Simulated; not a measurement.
# V_C-V_C (0) in a 128-atom cell of C (Fd-3m), part 2 of 2

Aim: the structure, spin and electronic states of V_C-V_C in C (Fd-3m) with charge 0. The model is a cell of 128 host atoms with 2 C taken out.

Plane-wave PAW DFT, PBEsol; relaxation and single points of a defect supercell.

So far: The starting structure; Geometry, PBEsol.

## Step 3: Single point

Level of this step: plane-wave PAW DFT, PBEsol; single point of a neutral defect supercell on the structure relaxed with PBEsol; PAW set soft_1.

Defect states can disperse in a cell of this size, so the energy is taken again at a 2×2×2 shifted mesh, on the relaxed structure. This run also reports how far each state near the gap is spread.

The sampling is now a 2×2×2 shifted mesh.

q0.point/input.yaml

```yaml
crystal:
  checkpoint: "../q0.relax.run"
  host: checkpoint
basis:
  ecutwfc: 420
  xc_grid: 2
hamiltonian:
  xc: pbesol
  pseudopotentials: { kind: paw, paw: { folder: soft_1 }, xc_functional: pbe }
kpoints:
  mp_grid: { grid: [2, 2, 2], shift: [0.5, 0.5, 0.5] }
scf:
  occupations: { method: fermi_dirac, width: 0.01 }
  max_iter: 60
output:
  forces: true
  eigenvalues: true
  charged_corrections:
    epsilon: 5.87
    static_epsilon: 5.87
    defect_position: [0.40625, 0.53125, 0.53125]
  eigenstates: { localisation: true }
  populations: true
  band_densities: [{ bands: [v1, v1] }, { bands: [c1, c1] }]
  write_density: true
  write_potential: true
  volumetric_format: npy
checkpoint:
  read: "../q0.relax.run"
  write: "../q0.point.run"
  compress: false
  write_wavefunctions: false
  write_every: 100000
```

On the command line:

```bash
> dft run input.yaml --threads 4 --pin off --max-ram 15073MiB --backend cpu --events-out ev --progress --plain --runs-dir out
```

Numbers of over 12 decimals in the logs are rounded to 6 here.

What it wrote:

```text
[...]
crystal.checkpoint: the structure is that of <dir>, a `relax` run, at its step 8: its result, under pbesol at a charge of 0 e; 126 atoms read, 0 with a starting moment; crystal.structure_sha256 for this input is
[...]
Crystal: 126 atoms, lattice volume = 718.100 Å³
Basis set: ecut = 420 eV, 14163 PW (Γ), exchange–correlation on 144×144×144 points (8 copies of the dense FFT grid, shifted against one another)
Bands: 378, of which v1, the nominal top of the filled ones, is band 252 counted from 1 (251 counted from 0)
Symmetry: 1 space group operations
[...]
k-points: 4 of 8 (time reversal used)
[...]
Stability of the state it starts from, as read at its close in the unpolarized treatment: not read negative (Ritz values of 1 − χ₀K, real part plus size of imaginary part, from 1.2 to 1.6, by its mixing steps under no symmetry)
[...]
iter 1 solved again at ethr=1.14e-4 eV; its pass at ethr=3.10e-3 eV (dr2=5.76e-1 eV) is discarded
[...]
SCF iter   9: F=-31070.779450 eV  HF=-31070.779451 eV  |F-HF|=7.42e-8  |Δ(HF+E_count)|=   1.03e-7  Δρ=1.94e-6  dr2=8.73e-8  ethr=1.98e-11  ⟨swp⟩=15.8  Hψ=11622  notcnv=0
SCF 1 converged in 9 iterations: F = -31070.779450 eV  dr2 = 8.73e-8
[...]
SCF converged after 9 iterations
Free energy (F): -31070.779450 eV
[...]
Internal energy: -31070.772662 eV  (E = F + TS)
E sigma→0 (E₀):  -31070.776056 eV
Entropy (-TS):   -0.006789 eV (-0.054 meV/atom)
Fermi energy:    14.388518 eV
[...]
--- Forces (eV/Å), atoms counted from 1 ---
  atom   1  C      0.02936818     0.02810052     0.05079377
  atom   2  C     -0.03458657    -0.01940380    -0.04299420
  [... 43 atoms left out ...]
  atom  46  C     -0.03575093     0.00986847    -0.03693117
  [... 1 atom left out ...]
  atom  48  C      0.16545489     0.13911472    -0.08234917
  [... 4 atoms left out ...]
  atom  53  C      0.21828694     0.34820700    -0.30121890
  atom  54  C     -0.59698385    -0.13099076    -0.32205670
  [... 4 atoms left out ...]
  atom  59  C      0.14162355    -0.07551065     0.17690857
  atom  60  C     -0.08174303    -0.00229101     0.19770597
  [... 16 atoms left out ...]
  atom  77  C      0.08595497    -0.00249547    -0.18763007
  [... 5 atoms left out ...]
  atom  83  C      0.60384860     0.13166654     0.32875458
  atom  84  C     -0.22142318    -0.35387042     0.30533256
  [... 4 atoms left out ...]
  atom  89  C     -0.16670998    -0.13547499     0.08264387
  [... 37 atoms left out ...]
  max |Σ_I F_I| component: 1.75e-5 eV/Å
--- Band table (eV) ---
[...]
[... further k-points left out ...]
--- Löwdin populations: 126 sites ---
  site symbol       q [e]
     0      C      3.9866
     1      C      3.9865
  [... 43 atoms left out ...]
    45      C      3.9747
  [... 1 atom left out ...]
    47      C      3.9744
  [... 4 atoms left out ...]
    52      C      4.0422
    53      C      4.0373
  [... 4 atoms left out ...]
    58      C      3.9749
    59      C      4.0171
  [... 16 atoms left out ...]
    76      C      4.0170
  [... 5 atoms left out ...]
    82      C      4.0374
    83      C      4.0422
  [... 4 atoms left out ...]
    88      C      3.9744
  [... 37 atoms left out ...]
  spilling = 0.003498 (of n_electrons = 504.000000)
--- Band densities, each state counted as filled ---
  window                                       electrons  max residual (eV)  cut levels
  bands: [v1, v1]                               2.000000             3.2e-9           0
  bands: [c1, c1]                               2.000000             1.8e-4           0
```

Run time: 1.9 min. Hardware: 4 threads of Arm Neoverse V2, shared host; peak memory 4.9 GiB.

Under PBEsol at a 2×2×2 shifted mesh the largest force component on this structure is 0.60 eV/Å, so it isn't at rest in these settings.

States next to the filling edge at the first k-point, on the run's own zero (eigenstates.tsv). The participation number counts the atoms that a state is spread over, of 126; bands count from 0.

| spin | band | energy (eV) | occupation | participation | largest share on | share |
| --- | --- | --- | --- | --- | --- | --- |
| both | 246 | 11.870 | 2.00 | 88.9 | C60 | 0.03 |
| both | 247 | 12.162 | 2.00 | 81.6 | C84 | 0.04 |
| both | 248 | 12.359 | 2.00 | 35.1 | C77 | 0.08 |
| both | 249 | 12.681 | 2.00 | 111.1 | C83 | 0.01 |
| both | 250 | 12.889 | 2.00 | 122.3 | C84 | 0.02 |
| both | 251 | 14.298 | 2.00 | 10.7 | C53 | 0.19 |
| both | 252 | 14.549 | 0.00 | 12.2 | C60 | 0.16 |
| both | 253 | 15.029 | 0.00 | 10.3 | C53 | 0.20 |
| both | 254 | 15.398 | 0.00 | 10.6 | C77 | 0.16 |
| both | 255 | 17.801 | 0.00 | 108.4 | C13 | 0.01 |
| both | 256 | 17.822 | 0.00 | 113.9 | C43 | 0.01 |

Valence electrons by atom (Löwdin), nearest atoms first, with the excess over far atoms of the same element, which can also hold differences between inequivalent host sites (the log counts sites from 0):

| atom | distance from the centre (Å) | electrons | excess |
| --- | --- | --- | --- |
| C60 | 1.99 | 4.017 | 0.031 |
| C77 | 2.00 | 4.017 | 0.031 |
| C53 | 2.02 | 4.042 | 0.056 |
| C54 | 2.03 | 4.037 | 0.051 |
| C83 | 2.03 | 4.037 | 0.051 |
| C84 | 2.03 | 4.042 | 0.056 |
| C89 | 2.57 | 3.974 | -0.012 |
| C48 | 2.57 | 3.974 | -0.012 |

Electrostatic potential energy in the ac plane at fractional y = 0.531, through the centre, with atoms of C within 0.45 Å of it. With pseudopotentials it is smooth inside the atoms' cores, unlike the true potential.

Ten even steps from '_' (-42 eV) to '@' (18 eV), each cell a mean:
```
__==%%%%%%**::__==##%%%%**::__--%%%%%%**::__--%%%%%%**::
++++%%@@@@%%##++++%%@@@@%%##++++%%@@@@%%##++++%%@@@@%%##
**++**%%@@@@%%**++**%%@@@@%%**==**%%@@@@%%**++**%%@@@@%%
**....++%%%%%%++....++%%%%%%++..__++%%%%%%**....++%%%%%%
**--__::**==--++--__::**++++**--__::****++**--__::****++
::++++++**--__..++++++##==__::++++++**==__::++++++**==__
__--##%%%%##--..==%%%%%%**::__==%%%%%%**::__==%%%%%%**::
++++%%@@@@@@%%####%%@@@@@@##++++%%@@@@%%##++++%%@@@@%%##
##++**%%@@@@@@@@@@@@@@@@@@%%**==++%%@@@@%%**==**%%@@@@%%
**....++%%@@@@@@@@@@@@@@@@@@**..__--##%%%%++....++%%%%%%
**--__::******%%@@@@@@@@@@@@%%++..::**++++**--__::****++
::++++++**--..--%%@@@@@@@@@@@@@@##**##--__::**++++**==__
__==##%%%%++..__++%%@@@@@@@@@@@@@@@@%%**::__==%%%%%%**::
++++%%@@@@%%**==++%%@@@@@@@@@@@@@@@@@@%%##++**%%@@@@%%##
**++**%%@@@@%%**++**%%@@@@@@%%##%%@@@@@@%%**==**%%@@@@%%
++....++%%%%%%++....++%%%%%%**::::**%%%%%%++__..++%%%%%%
**--__::****++**--__::****++**::__::**++++**--__::**++++
::++++++**==__::++++++##==__::++==--**--__::**++++**==__
__==%%%%%%**..__==%%%%%%**::__==##%%%%**::__==%%%%%%**::
++++%%@@@@%%##==++%%@@@@%%##++++%%@@@@%%##++**%%@@@@%%##
**==**%%@@@@%%**++**%%@@@@%%**++**%%@@@@%%**++**%%@@@@%%
++....++%%%%%%++....++%%%%%%++....++%%%%%%**....++%%%%%%
**--__::**++++**--__::****++**--__::****++**--__::**++++
::++++++**==__..++++++##--__::++++++**==__::++++++**==__
```
Columns run along a (10.1 Å; values clipped at the 3rd and 97th percentile), rows up along c (10.1 Å). Atoms in or near the plane, at fractional coordinates: C at (0.00, 0.00), C at (0.06, 0.06), C at (0.00, 0.25), C at (0.06, 0.31), C at (0.00, 0.50), C at (0.07, 0.56), C at (0.00, 0.75), C at (0.07, 0.81), C at (0.25, 0.00), C at (0.31, 0.06), C at (0.25, 0.25), C at (0.31, 0.31), C at (0.25, 0.49), C at (0.25, 0.76) and more.

Valence density in the ac plane at fractional y = 0.531, through the centre, with atoms of C within 0.45 Å of it. It is the smooth field of the valence electrons, not physical close to the nuclei.

Values in e/Å³, 13 rows by 16 columns, each cell a mean:
```
1.5 0.7 0.4 1.0 1.6 0.7 0.4 1.0 1.6 0.7 0.4 1.0 1.6 0.7 0.4 1.0
1.3 1.2 0.5 0.5 1.4 1.2 0.4 0.5 1.4 1.2 0.4 0.4 1.3 1.2 0.4 0.4
1.5 1.6 1.5 1.4 1.7 1.6 1.4 1.3 1.5 1.6 1.4 1.3 1.5 1.6 1.4 1.2
1.6 0.8 0.6 1.1 1.4 0.7 0.6 1.3 1.6 0.8 0.6 1.3 1.6 0.8 0.6 1.3
1.4 1.0 0.3 0.2 0.4 0.2 0.1 0.4 1.5 1.1 0.3 0.5 1.4 1.0 0.3 0.4
1.4 1.7 1.2 0.7 0.3 0.1 0.1 0.1 0.8 1.5 1.4 1.0 1.4 1.6 1.2 0.9
1.6 1.0 1.1 1.6 1.2 0.3 0.1 0.1 0.2 0.5 0.9 1.5 1.6 1.0 1.0 1.5
1.5 0.8 0.3 0.7 1.6 0.8 0.2 0.2 0.4 0.3 0.2 0.6 1.5 0.8 0.2 0.6
1.4 1.6 0.9 0.7 1.4 1.6 0.9 0.7 1.3 1.4 0.9 0.7 1.4 1.6 0.9 0.7
1.6 1.2 1.2 1.6 1.6 1.2 1.3 1.6 1.7 1.4 1.4 1.6 1.6 1.2 1.2 1.6
1.5 0.7 0.3 0.8 1.6 0.7 0.3 0.8 1.5 0.7 0.3 0.8 1.4 0.7 0.3 0.8
1.4 1.4 0.6 0.5 1.4 1.4 0.6 0.5 1.4 1.4 0.6 0.5 1.3 1.4 0.6 0.5
1.6 1.5 1.4 1.5 1.6 1.5 1.4 1.5 1.6 1.5 1.4 1.5 1.6 1.5 1.5 1.5
```
Columns run along a (10.1 Å), rows up along c (10.1 Å). Atoms in or near the plane, at fractional coordinates: C at (0.00, 0.00), C at (0.06, 0.06), C at (0.00, 0.25), C at (0.06, 0.31), C at (0.00, 0.50), C at (0.07, 0.56), C at (0.00, 0.75), C at (0.07, 0.81), C at (0.25, 0.00), C at (0.31, 0.06), C at (0.25, 0.25), C at (0.31, 0.31), C at (0.25, 0.49), C at (0.25, 0.76) and more.

## Step 4: What came out

```yaml
charge: 0
total_moment: none, the run has no spin polarisation
energy_over_the_lowest_state_of_this_charge_uncorrected: 0.14 eV
energy_gained_in_the_first_finished_relaxation_of_this_state_as_set_up: 7.58 eV, from the randomly displaced start
largest_displacement_from_the_ideal_sites: 0.11 Å
atoms_nearest_to_the_centre: C 1.99, C 2.00, C 2.02, C 2.03, C 2.03, C 2.03 Å
states_at_the_filling_edge: filled in part
```

At charge 0 the cell relaxes by 7.58 eV from its start (a figure that depends in part on that start) in its first finished relaxation; after the last one (PBEsol) atoms stand up to 0.11 Å from the ideal sites. place-levels (PBEsol) holds charge 0 at 2 μB (lowest) and 0 μB (0.14 eV over the lowest), and puts (+1/0) at 0.68 eV and (0/−1) at 1.83 eV above the valence top, with a gap of 4.02 eV. Another run of this charge, with another spin or start, lies 0.14 eV lower under PBEsol at a 2×2×2 shifted mesh, a margin that sampling or further relaxation can turn. The energy fell by 7.578 eV from the randomly displaced start; against the sites as typed, C83 ends farthest off, by 0.11 Å, once the mean shift is taken out. Under PBEsol at a 2×2×2 shifted mesh, some levels at the filling edge are filled in part, under a smearing of 0.01 eV. Keep in mind: PBEsol makes the gap too small and tends to spread out bound carriers; force components of up to 0.60 eV/Å remain in a run at the final settings.

[Logs are printed without paths, hosts, clocks, repeated set-up lines and the standing remarks that a program may print on its own settings, such as how far it seeks lower states.]

[Hosts, paths, dates, database ids (printed as entryN), source tags and the programs' standing remarks are cut or masked in the printed files.]

[A defect's name tells the site on which it was built; relaxed atoms can leave that site.]

[For some hosts the program warned that the k-mesh of the response run may be too coarse for force constants and the static dielectric constant; such warnings are not shown here.]
